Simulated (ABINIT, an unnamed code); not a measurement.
# SiC (Moissanite 3C): response to strain, field and displacements, part 3 of 4

Wanted: the second derivatives of the energy of SiC (Moissanite 3C) by strain, field and displacement.

ABINIT 10.8.3; DFT LDA, scalar-relativistic, plane waves, PseudoDojo norm-conserving pseudopotentials.

So far. Step 5 (Linear response at Γ): The acoustic modes at Γ come out as far as 0.4 cm⁻¹ from zero, where they should vanish, a small numerical error; the Born charges miss their sum rule by 6.4e-5 e, which is good. Step 6 (Modes with the sum rule): The rule moves no optical mode by more than 0.1 cm⁻¹.

## (8) Cross-check with the unnamed code

The same cell, potentials and cutoff go through another code, on another k mesh. Its k mesh is centred on Γ.

This step: DFT LDA, scalar-relativistic, plane waves, PseudoDojo norm-conserving pseudopotentials (unnamed code).

File input.yaml:

```yaml
crystal:
  lattice:
    - [0.0, 2.1628674868, 2.1628674868]
    - [2.1628674868, 0.0, 2.1628674868]
    - [2.1628674868, 2.1628674868, 0.0]
  atoms:
    - { symbol: Si, position: [0.0, 0.0, 0.0] }
    - { symbol: C, position: [0.25, 0.25, 0.25] }
kpoints:
  mp_grid: { grid: [12, 12, 12] }
hamiltonian:
  xc: lda
  pseudopotentials: { kind: nc, accuracy: standard }
scf:
  occupations: { method: fixed }
output:
  eigenvalues: true
basis:
  ecutwfc: 1251.724
phonons:
  method: dfpt
  dielectric: true
  rigid_motions: translations
```

On the command line:

```bash
> dft run input.yaml --threads 4 --pin off --max-ram 8192MiB --backend cpu --events-out ev --progress --plain --runs-dir out
```

Log:

```text
Engine: dft, x86_64-unknown-linux-gnu
Pseudopotentials: kind: nc
Pseudopotential: Si, nc, valence charge 4, recommended cutoff 435.38218 eV (normal), Si.nc.paw (PseudoDojo's, or run here from an input of PseudoDojo's; its table is named by hamiltonian.pseudopotentials.accuracy)
Pseudopotential: C, nc, valence charge 4, recommended cutoff 1115.666836 eV (normal), C.nc.paw (PseudoDojo's, or run here from an input of PseudoDojo's; its table is named by hamiltonian.pseudopotentials.accuracy)
Functional definition: SPW92
  exchange = slater_x
  correlation = pw_c
Crystal: 2 atoms, lattice volume = 20.236 Å³
Basis set: ecut = 1251.724 eV, 2085 PW (Γ), exchange–correlation on 72×72×72 points (8 copies of the dense FFT grid, shifted against one another)
Bands: 8, of which v1, the nominal top of the filled ones, is band 4 counted from 1 (3 counted from 0)
Symmetry: 24 space group operations
k-points: 280 of 1728 (irreducible under 4 space group operations, time reversal used)
Non-local potential: Si, projectors of the file, l = 0: 2, l = 1: 2, l = 2: 2
Non-local potential: C, projectors of the file, l = 0: 2, l = 1: 2
Initial density: superposition of atomic densities (chi_scale 0.1, normalization cell, long waves kept (reshape's long-wave potential 0.00 eV rms))
Initial wavefunctions: pseudopotential atomic-orbital guess
Functional: x = slater, c = lda
SCF iter   1: F=—  HF=-282.461175 eV  |F-HF|=—  |Δ(HF+E_count)|=         —  Δρ=1.48e-1  dr2=5.29e0  ethr=3.10e-3  ⟨swp⟩=4.6  Hψ=16000  notcnv=0  defer=524
preconditioner: auto → none  [insulator: Δε(μ)=3.441 eV  Ē_g=14.919 eV  n_scr=0 (ndim 8)  ℏωp=23.3 eV  f_vac=0.000  ε∞_Penn≈3.4]
SCF iter   2: F=—  HF=-280.838830 eV  |F-HF|=—  |Δ(HF+E_count)|=    1.62e0  Δρ=5.08e-2  dr2=3.34e-1  ethr=3.10e-3  ⟨swp⟩=3.1  Hψ=7331  notcnv=0  defer=526
SCF iter   3: F=—  HF=-280.744519 eV  |F-HF|=—  |Δ(HF+E_count)|=   9.43e-2  Δρ=1.93e-2  dr2=3.81e-2  ethr=3.10e-3  ⟨swp⟩=2.6  Hψ=4262  notcnv=0  defer=529
SCF iter   4: F=—  HF=-280.735503 eV  |F-HF|=—  |Δ(HF+E_count)|=   9.02e-3  Δρ=1.07e-3  dr2=1.11e-4  ethr=4.76e-4  ⟨swp⟩=2.0  Hψ=2674  notcnv=0  defer=542
SCF iter   5: F=—  HF=-280.735546 eV  |F-HF|=—  |Δ(HF+E_count)|=   4.35e-5  Δρ=1.69e-4  dr2=2.27e-6  ethr=1.39e-6  ⟨swp⟩=2.0  Hψ=3542  notcnv=0  defer=546
SCF iter   6: F=—  HF=-280.735547 eV  |F-HF|=—  |Δ(HF+E_count)|=   1.91e-7  Δρ=2.21e-5  dr2=5.07e-8  ethr=2.83e-8  ⟨swp⟩=2.0  Hψ=3100  notcnv=0  defer=12
SCF iter   7: F=—  HF=-280.735547 eV  |F-HF|=—  |Δ(HF+E_count)|=   4.08e-7  Δρ=2.22e-6  dr2=3.62e-10  ethr=6.33e-10  ⟨swp⟩=1.9  Hψ=3052  notcnv=0
SCF iter   8: F=-280.735547 eV  HF=-280.735547 eV  |F-HF|=1.48e-12  |Δ(HF+E_count)|=  1.01e-10  Δρ=1.47e-7  dr2=2.58e-12  ethr=1.25e-12  ⟨swp⟩=7.4  Hψ=13899  notcnv=0
SCF 1 converged in 8 iterations: F = -280.735547 eV  dr2 = 2.58e-12
NSCF: frozen V_eff on 1 k-points
DFPT response loops at Γ: preconditioner auto → none (the input reference at scf.mixing.eps_inf says where Resta's filter doesn't serve); β = 0.50; Broyden in place of MSR1
── the response to a field inside a basis, on 12×12×12 k-points: an SCF that follows is theirs, and a resumed run solves both again ──
Bands: 5, of which v1, the nominal top of the filled ones, is band 4 counted from 1 (3 counted from 0)
k-points: 182 of 1728 (irreducible under 6 space group operations, time reversal used)
Initial density: handed on by an earlier stage of this run
Initial wavefunctions: pseudopotential atomic-orbital guess (no wavefunctions were taken with the density)
Eigensolver: Dense (182 Hₖ)
SCF iter   1: F=—  HF=-280.734899 eV  |F-HF|=—  |Δ(HF+E_count)|=         —  Δρ=5.71e-5  dr2=1.04e-7  ethr=1.00e-1
preconditioner: auto → none  [insulator: Δε(μ)=1.473 eV  Ē_g=10.738 eV  n_scr=0 (ndim 8)  ℏωp=23.3 eV  f_vac=0.000  ε∞_Penn≈5.7]
SCF iter   2: F=-280.734899 eV  HF=-280.734899 eV  |F-HF|=3.21e-8  |Δ(HF+E_count)|=   9.27e-8  Δρ=2.87e-5  dr2=2.57e-8  ethr=1.30e-9
SCF 1 converged in 2 iterations: F = -280.734899 eV  dr2 = 2.57e-8
DFPT response loops at Γ: mixed as the last ones told, above
SCF converged after 8 iterations
Free energy (F): -280.735547 eV
Harris-Foulkes:  -280.735547 eV  (|F-HF|=1.48e-12)
Internal energy: -280.735547 eV  (E = F + TS)
E sigma→0 (E₀):  -280.735547 eV
Fermi energy:    9.533487 eV
--- Per-component energies (eV) ---
  E_band       = 28.855838
  E_kinetic    = 162.525968
  E_local      = -92.291347  (includes V_loc(G=0)·N_el)
  E_nonlocal   = 7.989051
  E_hartree    = 31.222211
  E_xc         = -103.273489
  E_vxc        = -111.812242  (∫ρ·V_xc dr)
  E_ewald      = -286.907941
  E_smearing   = -0.000000  (= −TS)
  E_closure    = 0.000000  (closes the sum)
  Σ components = -280.735547   (vs F -280.735547, Δ=0.00e0)
--- Band table (eV; the first three rows and the last of 280) ---
  k-point 0: bands = ["-5.9663", "9.5335", "9.5335", "9.5335", "16.0846", "16.8910", "16.8910", "16.8910"]
  k-point 1: bands = ["-5.8278", "8.8124", "9.4373", "9.4373", "16.2623", "17.0682", "17.0682", "17.0841"]
  k-point 2: bands = ["-5.4158", "7.1634", "9.1995", "9.1995", "16.0422", "17.4107", "17.4107", "18.0254"]
  k-point 279: bands = ["-0.5039", "2.4585", "4.4107", "4.7346", "14.7179", "19.0906", "19.1119", "19.2792"]
--- Phonons (Γ-DFPT): 2 representative perturbations + reference, on 280 of 1728 k-points (Σ response iterations 6) ---
  k mesh reduced under 4 symmetry operations, with k and −k counted as one. Each operation leaves every solved perturbation unchanged. A smaller set is not considered because the run solves the response to a homogeneous field
  ASR residual: 1.020e-4 → 0.000e0 eV/Å²; symmetrization residual: 5.790e-9 eV/Å²
  ASR residual per site (eV/Å²): 5.09e-6 1.02e-4
  Γ frequencies (cm⁻¹): 0.00 0.00 0.00 797.97 797.97 797.97
  ε∞ (high-frequency dielectric tensor):
        6.869376    -0.000000    -0.000000
       -0.000000     6.869376     0.000000
       -0.000000     0.000000     6.869376
  ε⁰ (static dielectric tensor: ions relaxed, cell fixed):
       10.233322    -0.000000    -0.000000
       -0.000000    10.233322    -0.000000
       -0.000000    -0.000000    10.233322
  ε⁰ − ε∞ (ionic part):
        3.363946    -0.000000    -0.000000
       -0.000000     3.363946    -0.000000
       -0.000000    -0.000000     3.363946
  softest optical mode at Γ: 797.97 cm⁻¹; the repairs (sum rule, projections) moved no ω² at Γ by more than (1.52 cm⁻¹)²
  Born effective charges Z* (e; rows j = field, columns β = displacement):
    site 0:
         2.72231   -0.00000   -0.00000
        -0.00000    2.72231    0.00000
        -0.00000    0.00000    2.72231
    site 1:
        -2.72231    0.00000    0.00000
         0.00000   -2.72231   -0.00000
         0.00000   -0.00000   -2.72231
  Z* charge neutrality: 9.115e-5 e pre-enforcement
  solved inside a basis spanned on kpoints, on 12×12×12 k-points, its susceptibility summed on 16×16×16: ε∞ is read to err by 1.8e-2, Z* by 8.6e-3 e (field_mesh: kpoints solves on kpoints); Z* is corrected for what the basis lacks
  optical modes at Γ without the LO–TO term, one row a degenerate level:
      ω (cm⁻¹)  modes    IR ((D/Å)²/amu)
        797.97      3            60.9685
  optical modes at Γ + LO–TO along q̂ = [1.0000, 0.0000, 0.0000]:
      ω (cm⁻¹)  modes    IR ((D/Å)²/amu)
        797.97      2            40.6457
        973.95      1            20.3228
  optical modes at Γ + LO–TO along q̂ = [0.0000, 1.0000, 0.0000]:
      ω (cm⁻¹)  modes    IR ((D/Å)²/amu)
        797.97      2            40.6457
        973.95      1            20.3228
  optical modes at Γ + LO–TO along q̂ = [0.0000, 0.0000, 1.0000]:
      ω (cm⁻¹)  modes    IR ((D/Å)²/amu)
        797.97      2            40.6457
        973.95      1            20.3228
```

The job ended after 25 s (4 threads of Intel Xeon at 2.70GHz, shared host; peak memory 0.94 GiB; 89 s of CPU time).

This step gave:

- sum-rule residual before enforcement: 1.02e-4 eV/Å²
- miss of the charge sum rule: 9.12e-5 e
- estimated error of the dielectric tensor: 0.01823
- estimated error of the Born charges: 0.008582 e
- mean high-frequency dielectric constant: 6.869
- highest mode moved by the LO-TO term: 974.0 cm⁻¹

Transverse modes. Lines of the infrared spectrum (strongest = 100):

```
position (cm⁻¹)  label  IR intensity ((D/Å)²/amu), degenerate modes summed, relative
            798     T2                                                           100
```

## (9) The two compared: ABINIT PseudoDojo and the unnamed code, PseudoDojo

Worked out from the results:

```yaml
root_mean_square_difference: 0 cm⁻¹
largest_difference: 0 cm⁻¹
```

Frequencies side by side, by row:

```
q (reciprocal lattice)  mode  ABINIT PseudoDojo (cm⁻¹)  unnamed, PseudoDojo (cm⁻¹)
                 0 0 0     1                         0                          0
                 0 0 0     2                         0                          0
                 0 0 0     3                         0                          0
                 0 0 0     4                       798                        798
                 0 0 0     5                       798                        798
                 0 0 0     6                       798                        798
```

The two runs side by side. Further quantities:

| quantity | ABINIT PseudoDojo | unnamed code, PseudoDojo |
| --- | --- | --- |
| mean ε∞ | 6.87 | 6.869 |
| largest Born charge in size (e; the first before, the second after the charge sum rule) | 2.722 | 2.722 |
| summed IR intensity ((D/Å)²/amu) | 60.97 | 60.97 |

At the zone centre the largest difference (acoustic modes at Γ apart) is 0.001 % of the highest mode.

(Continued in part 4 of 4.)

[Host names and launcher messages were left out of these logs when they were recorded.]

[Logs are printed without paths, hosts, clocks, repeated set-up lines and the standing remarks that a program may print on its own settings, such as how far it seeks lower states.]

[Hosts, paths, dates, database ids (printed as entryN), source tags and the programs' standing remarks are cut or masked in the printed files.]
